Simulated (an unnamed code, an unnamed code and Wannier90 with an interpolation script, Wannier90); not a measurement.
# From a coarse GW mesh to bands everywhere: CaTiO3 (I4/mcm), part 2 of 3

G0W0 gives levels on a mesh alone; what do the bands of CaTiO3 (I4/mcm) look like between the points?

unnamed code; LDA, Wannier functions and G0W0, plane waves, PAW. Known limits of the many-body steps: not at the basis limit.

So far. Step 2 (LDA bands): The gap is indirect, with the least direct gap 0.003 eV higher.

### Step 4. Wannier functions by Wannier90 (O:2s O:2p Ti:3d) on 8×8×8

Localised functions give a small Hamiltonian that interpolates between mesh points at no cost.

This step: maximally localised Wannier functions from the overlaps of LDA states (plane waves, PAW).

w.win reads:

```
num_iter = 1200
conv_tol = 1.0e-8
conv_window = 5
dis_num_iter = 4000
dis_conv_tol = 1.0e-8
dis_mix_ratio = 0.7
write_hr = true
use_ws_distance = false
num_print_cycles = 50
! dft wannier90 interface
! projections by site (counted from 0) and shell: 4 2S, 5 2S, 6 2S, 7 2S, 8 2S, 9 2S, 4 2P, 5 2P, 6 2P, 7 2P, 8 2P, 9 2P, 2 3D, 3 3D
! states of the run's bands (counted from 1): 1-62
num_bands = 62
num_wann  = 34
dis_win_min = -8.76
dis_win_max = 17.49
dis_froz_min = -8.76
dis_froz_max = 12.04
guiding_centres = true
ws_search_size = 2 2 3

begin unit_cell_cart
Ang
                  -2.7492                   2.7492                   3.8914
                   2.7492                  -2.7492                   3.8914
                   2.7492                   2.7492                  -3.8914
end unit_cell_cart

begin atoms_frac
Ca                      0.75                     0.25                      0.5
Ca                      0.25                     0.75                      0.5
Ti                       0.0                      0.0                      0.0
Ti                       0.5                      0.5                      0.0
O                       0.25                     0.25                      0.0
O                       0.75                     0.75                      0.0
O                     0.7284                   0.2284                   0.9568
O                     0.2284                   0.2716                      0.5
O                     0.2716                   0.7716                   0.0432
O                     0.7716                   0.7284                      0.5
end atoms_frac

mp_grid = 8 8 8

[... the mesh's points ...]
```

Started as:

```bash
> OMP_NUM_THREADS=1 mpirun -n 8 wannier90.x w > wannier90.x.log
```

Output:

```text
TEM
                                    ------

                              Lattice Vectors (Ang)
                    a_1    -2.749200   2.749200   3.891400
                    a_2     2.749200  -2.749200   3.891400
                    a_3     2.749200   2.749200  -3.891400

                   Unit Cell Volume:     117.64637  (Ang^3)

                        Reciprocal-Space Vectors (Ang^-1)
                    b_1     0.000000   1.142730   0.807317
                    b_2     1.142730   0.000000   0.807317
                    b_3     1.142730   1.142730   0.000000

 *----------------------------------------------------------------------------*
 |   Site       Fractional Coordinate          Cartesian Coordinate (Ang)     |
 +----------------------------------------------------------------------------+
 | ca   1   0.75000   0.25000   0.50000   |    0.00000   2.74920   1.94570    |
 | ca   2   0.25000   0.75000   0.50000   |    2.74920   0.00000   1.94570    |
 | ti   1   0.00000   0.00000   0.00000   |    0.00000   0.00000   0.00000    |
 | ti   2   0.50000   0.50000   0.00000   |    0.00000   0.00000   3.89140    |
 | o    1   0.25000   0.25000   0.00000   |    0.00000   0.00000   1.94570    |
 | o    2   0.75000   0.75000   0.00000   |    0.00000   0.00000   5.83710    |
 | o    3   0.72840   0.22840   0.95680   |    1.25583   4.00503   0.00000    |
 | o    4   0.22840   0.27160   0.50000   |    1.49337   1.25583   0.00000    |
 | o    5   0.27160   0.77160   0.04320   |    1.49337  -1.25583   3.89140    |
 | o    6   0.77160   0.72840   0.50000   |    1.25583   1.49337   3.89140    |
 *----------------------------------------------------------------------------*
                                ------------
                                K-POINT GRID
                                ------------

             Grid size =  8 x  8 x  8      Total points =  512

 *---------------------------------- MAIN ------------------------------------*
 |  Number of Wannier Functions               :                34             |
 |  Number of Objective Wannier Functions     :                34             |
 |  Number of input Bloch states              :                62             |
 |  Output verbosity (1=low, 5=high)          :                 1             |
 |  Timing Level (1=low, 5=high)              :                 1             |
 |  Optimisation (0=memory, 3=speed)          :                 3             |
 |  Length Unit                               :               Ang             |
 |  Post-processing setup (write *.nnkp)      :                 F             |
 |  Using Gamma-only branch of algorithms     :                 F             |
 *----------------------------------------------------------------------------*
 *------------------------------- WANNIERISE ---------------------------------*
 |  Total number of iterations                :              1200             |
 |  Number of CG steps before reset           :                 5             |
 |  Trial step length for line search         :             2.000             |
 |  Convergence tolerence                     :         0.100E-07             |
 |  Convergence window                        :                 5             |
 |  Iterations between writing output         :                50             |
 |  Iterations between backing up to disk     :               100             |
 |  Write r^2_nm to file                      :                 F             |
 |  Write xyz WF centres to file              :                 F             |
 |  Write on-site energies <0n|H|0n> to file  :                 F             |
 |  Use guiding centre to control phases      :                 T             |
 |  Use phases for initial projections        :                 F             |
 |  Iterations before starting guiding centres:                 0             |
 |  Iterations between using guiding centres  :                 1             |
 *----------------------------------------------------------------------------*
 *------------------------------- DISENTANGLE --------------------------------*
 |  Using band disentanglement                :                 T             |
 |  Total number of iterations                :              4000             |
 |  Mixing ratio                              :             0.700             |
 |  Convergence tolerence                     :         1.000E-08             |
 |  Convergence window                        :                 3             |
 *----------------------------------------------------------------------------*
 *-------------------------------- PLOTTING ----------------------------------*
 |  Plotting Hamiltonian in WF basis          :                 T             |
 *----------------------------------------------------------------------------*

 *---------------------------------- K-MESH ----------------------------------*
 +----------------------------------------------------------------------------+
 |                    Distance to Nearest-Neighbour Shells                    |
 |                    ------------------------------------                    |
 |          Shell             Distance (Ang^-1)          Multiplicity         |
 |          -----             -----------------          ------------         |
[...]
Number of target bands to extract:   34

                   Unitarised projection of Wannier functions
                   ------------------------------------------
   A_mn = <psi_m|g_n> --> S = A.A^+ --> U = S^-1/2.A
   In dis_project... done
   Using an inner window (linner = T)
   In dis_proj_froz... done

                   Extraction of optimally-connected subspace
                   ------------------------------------------
 +---------------------------------------------------------------------+<-- DIS
 |  Iter     Omega_I(i-1)      Omega_I(i)      Delta (frac.)           |<-- DIS
 +---------------------------------------------------------------------+<-- DIS
       1      24.75420085      23.62494205       4.780E-02              <-- DIS
       2      23.61992021      23.27926422       1.463E-02              <-- DIS
       3      23.31540654      23.09227242       9.663E-03              <-- DIS
      50      22.35009663      22.34985857       1.065E-05              <-- DIS
     100      22.34655602      22.34655634      -1.444E-08              <-- DIS

             <<<      Delta < 1.000E-08  over  3 iterations     >>>
             <<< Disentanglement convergence criteria satisfied >>>

        Final Omega_I    22.34654472 (Ang^2)

 +----------------------------------------------------------------------------+

 Writing checkpoint file w.chk... done

 *------------------------------- WANNIERISE ---------------------------------*
 +--------------------------------------------------------------------+<-- CONV
 | Iter  Delta Spread     RMS Gradient      Spread (Ang^2)            |<-- CONV
 +--------------------------------------------------------------------+<-- CONV

 ------------------------------------------------------------------------------
 Initial State
  WF centre and spread    1  (  0.000000,  0.000000,  1.945700 )     0.70896582
  WF centre and spread    2  (  0.000000,  0.000000,  5.837100 )     0.70896582
  WF centre and spread    3  (  1.249962,  3.999162, -0.000000 )     0.71634329
  WF centre and spread    4  (  1.499238,  1.249962, -0.000000 )     0.71634329
  WF centre and spread    5  (  1.499238, -1.249962,  3.891400 )     0.71634329
  WF centre and spread    6  (  1.249962,  1.499238,  3.891400 )     0.71634329
  WF centre and spread    7  (  0.000000, -0.000000,  1.945700 )     0.75875594
  WF centre and spread    8  (  0.000000,  0.000000,  1.945700 )     1.00305461
  WF centre and spread    9  (  0.000000, -0.000000,  1.945700 )     1.00305461
  WF centre and spread   10  ( -0.000000,  0.000000,  5.837100 )     0.75875594
[...]
WF centre and s
[... cut ...]
     0.61577397
[...]
Sum of centres and spreads ( 21.993600, 21.993600, 81.719400 )    26.59701438

    650    -0.919E-06     0.0012238048       26.5970143778      87.61  <-- CONV
        O_D=      0.0001457 O_OD=      4.2503240 O_TOT=     26.5970144 <-- SPRD
 Delta: O_D= -0.2542750E-07 O_OD= -0.8937918E-06 O_TOT= -0.9192193E-06 <-- DLTA
 ------------------------------------------------------------------------------
 Cycle:    700
[...]
Sum of centres and spreads ( 21.993600, 21.993600, 81.719400 )    26.59698265

    700    -0.144E-06     0.0003686655       26.5969826476      93.68  <-- CONV
        O_D=      0.0001457 O_OD=      4.2502922 O_TOT=     26.5969826 <-- SPRD
 Delta: O_D=  0.8324183E-08 O_OD= -0.1518314E-06 O_TOT= -0.1435072E-06 <-- DLTA
 ------------------------------------------------------------------------------
 Cycle:    750
[...]
Sum of centres and spreads ( 21.993600, 21.993600, 81.719400 )    26.59697358

    750    -0.241E-07     0.0001930908       26.5969735767      99.24  <-- CONV
        O_D=      0.0001457 O_OD=      4.2502831 O_TOT=     26.5969736 <-- SPRD
 Delta: O_D=  0.7291706E-09 O_OD= -0.2487258E-07 O_TOT= -0.2414341E-07 <-- DLTA
 ------------------------------------------------------------------------------
 Cycle:    800
[...]
Sum of centres and spreads ( 21.993600, 21.993600, 81.719400 )    26.59697254

    800     0.144E-06     0.0000628014       26.5969725357     104.55  <-- CONV
        O_D=      0.0001458 O_OD=      4.2502820 O_TOT=     26.5969725 <-- SPRD
 Delta: O_D=  0.5738753E-07 O_OD=  0.8663654E-07 O_TOT=  0.1440241E-06 <-- DLTA
 ------------------------------------------------------------------------------

             <<<     Delta < 1.000E-08  over  5 iterations     >>>
             <<< Wannierisation convergence criteria satisfied >>>

 Final State
[...]
WF centre and spread   30  (  0.000000,  0.000000,  3.891400 )     0.61577492
  WF centre and spread   31  ( -0.000000,  0.000000,  3.891400 )     0.94760976
  WF centre and spread   32  (  0.000000, -0.000000,  3.891400 )     0.94760976
  WF centre and spread   33  (  0.000000,  0.000000,  3.891400 )     0.93340394
  WF centre and spread   34  ( -0.000000,  0.000000,  3.891400 )     0.62848623
  Sum of centres and spreads ( 21.993600, 21.993600, 81.719400 )    26.59697234

         Spreads (Ang^2)       Omega I      =    22.346544725
        ================       Omega D      =     0.000145723
                               Omega OD     =     4.250281888
    Final Spread (Ang^2)       Omega Total  =    26.596972336
 ------------------------------------------------------------------------------

 Writing checkpoint file w.chk... done

 *---------------------------------------------------------------------------*
 |                               PLOTTING                                    |
 *---------------------------------------------------------------------------*

 All done: wannier90 exiting
```

This step gave:

```yaml
gauge_invariant_spread: 22.35 Å²
diagonal_spread: 1.46e-4 Å²
off_diagonal_spread: 4.250 Å²
total_spread: 26.60 Å²
disentanglement_steps: 105
r_m_s_interpolation_error: 1.72e-4 eV
r_m_s_error_near_the_gap: 2.69e-4 eV
```

Near the gap the model misses directly solved bands by 0.3 meV r.m.s. and by 3 meV at most in the window tested. This tests the starting bands, not the corrections carried with them.

Wannier functions, by row:

```csv
function,x (Å),y (Å),z (Å),spread (Å²),nearest atom,distance (Å)
1,0,0,1.946,0.656,O5,0
2,0,0,5.837,0.656,O6,0
3,1.503,4.252,0,0.705,O7,0.349
4,1.246,1.503,0,0.705,O8,0.349
5,1.246,-1.503,3.891,0.705,O9,0.349
6,1.503,1.246,3.891,0.705,O10,0.349
7,0,0,1.946,0.738,O5,0
8,0,0,1.946,0.968,O5,0
9,0,0,1.946,0.968,O5,0
10,0,0,5.837,0.738,O6,0
11,0,0,5.837,0.968,O6,0
12,0,0,5.837,0.968,O6,0
13,1.245,3.994,0,0.975,O7,0.015
14,0.896,4.091,0,0.634,O7,0.37
15,1.341,3.645,0,0.634,O7,0.37
16,1.504,1.245,0,0.975,O8,0.015
17,1.853,1.341,0,0.634,O8,0.37
18,1.408,0.896,0,0.634,O8,0.37
19,1.504,-1.245,3.891,0.975,O9,0.015
20,1.853,-1.341,3.891,0.634,O9,0.37
21,1.408,-0.896,3.891,0.634,O9,0.37
22,1.245,1.504,3.891,0.975,O10,0.015
23,0.896,1.408,3.891,0.634,O10,0.37
24,1.341,1.853,3.891,0.634,O10,0.37
25,0,0,0,0.616,Ti3,0
26,0,0,0,0.948,Ti3,0
27,0,0,0,0.948,Ti3,0
28,0,0,0,0.933,Ti3,0
29,0,0,0,0.628,Ti3,0
30,0,0,3.891,0.616,Ti4,0
31,0,0,3.891,0.948,Ti4,0
32,0,0,3.891,0.948,Ti4,0
33,0,0,3.891,0.933,Ti4,0
34,0,0,3.891,0.628,Ti4,0
```

Frozen up to 3.46 eV; above it the model need not follow the bands. The electronic bands at the labelled points (eV, zero at the valence-band top):

```csv
point,band 37,band 38,band 39,band 40,band 41,band 42,band 43,band 44
Γ,-0.41,-0.13,0.00,0.00,1.86,1.86,1.86,4.14
halfway,-0.67,-0.62,-0.61,-0.02,1.93,2.90,2.92,3.97
X,-1.69,-0.71,-0.69,-0.06,2.01,3.73,3.74,3.75
halfway,-1.35,-1.07,-0.91,-0.19,2.33,3.58,3.74,3.74
P,-1.30,-1.30,-0.64,-0.64,2.99,2.99,3.74,3.74
halfway,-1.14,-1.14,-0.63,-0.63,3.08,3.08,3.58,3.58
N,-0.86,-0.86,-0.59,-0.59,3.29,3.29,3.36,3.36
halfway,-0.80,-0.38,-0.38,-0.20,2.37,2.47,2.48,4.08
Γ,-0.41,-0.13,0.00,0.00,1.86,1.86,1.86,4.14
halfway,-0.66,-0.57,-0.57,-0.12,1.95,2.91,2.91,4.05
M,-1.70,-0.66,-0.66,-0.12,2.04,3.70,3.70,3.89
halfway,-1.62,-0.89,-0.76,-0.17,2.20,3.65,3.66,3.87
S,-1.44,-1.20,-0.93,-0.31,2.58,3.48,3.54,3.85
jump to S0,-1.44,-1.20,-0.93,-0.31,2.58,3.48,3.54,3.85
halfway,-0.85,-0.60,-0.52,-0.25,2.49,2.63,2.85,3.83
Γ,-0.41,-0.13,0.00,0.00,1.86,1.86,1.86,4.14
jump to X,-1.69,-0.71,-0.69,-0.06,2.01,3.73,3.74,3.75
halfway,-1.33,-1.04,-0.92,-0.19,2.32,3.55,3.75,3.76
R,-1.30,-1.27,-0.64,-0.63,2.96,3.00,3.73,3.82
jump to G,-1.30,-1.27,-0.64,-0.63,2.96,3.00,3.73,3.82
halfway,-1.35,-1.02,-0.88,-0.23,2.35,3.52,3.70,3.84
M,-1.70,-0.66,-0.66,-0.12,2.04,3.70,3.70,3.89
```

The same for Kohn-Sham, solved directly:

```csv
point,band 37,band 38,band 39,band 40,band 41,band 42,band 43,band 44
Γ,-0.41,-0.13,0.00,0.00,1.86,1.86,1.86,4.11
X,-1.69,-0.71,-0.69,-0.06,2.01,3.73,3.74,3.75
P,-1.30,-1.30,-0.64,-0.64,2.99,2.99,3.74,3.74
N,-0.86,-0.86,-0.59,-0.59,3.29,3.29,3.36,3.36
Γ,-0.41,-0.13,0.00,0.00,1.86,1.86,1.86,4.11
M,-1.70,-0.66,-0.66,-0.12,2.04,3.70,3.70,3.89
S,-1.44,-1.20,-0.93,-0.31,2.58,3.48,3.54,3.83
S0,-1.44,-1.20,-0.93,-0.31,2.58,3.48,3.54,3.83
Γ,-0.41,-0.13,0.00,0.00,1.86,1.86,1.86,4.11
X,-1.69,-0.71,-0.69,-0.06,2.01,3.73,3.74,3.75
R,-1.30,-1.27,-0.64,-0.63,2.96,3.00,3.71,3.82
G,-1.30,-1.27,-0.64,-0.63,2.96,3.00,3.71,3.82
M,-1.70,-0.66,-0.66,-0.12,2.04,3.70,3.70,3.89
```

(Continued in part 3 of 3.)

[Paths, hosts, dates, memory and timing lines, banners, echoed tables and standing remarks are left out of the program output.]

[Logs are printed without paths, hosts, clocks, repeated set-up lines and the standing remarks that a program may print on its own settings, such as how far it seeks lower states.]

[Runs of the session that timed out or met a known fault of the program may be left out.]

[Hosts, paths, dates, database ids (printed as entryN), source tags and the programs' standing remarks are cut or masked in the printed files.]
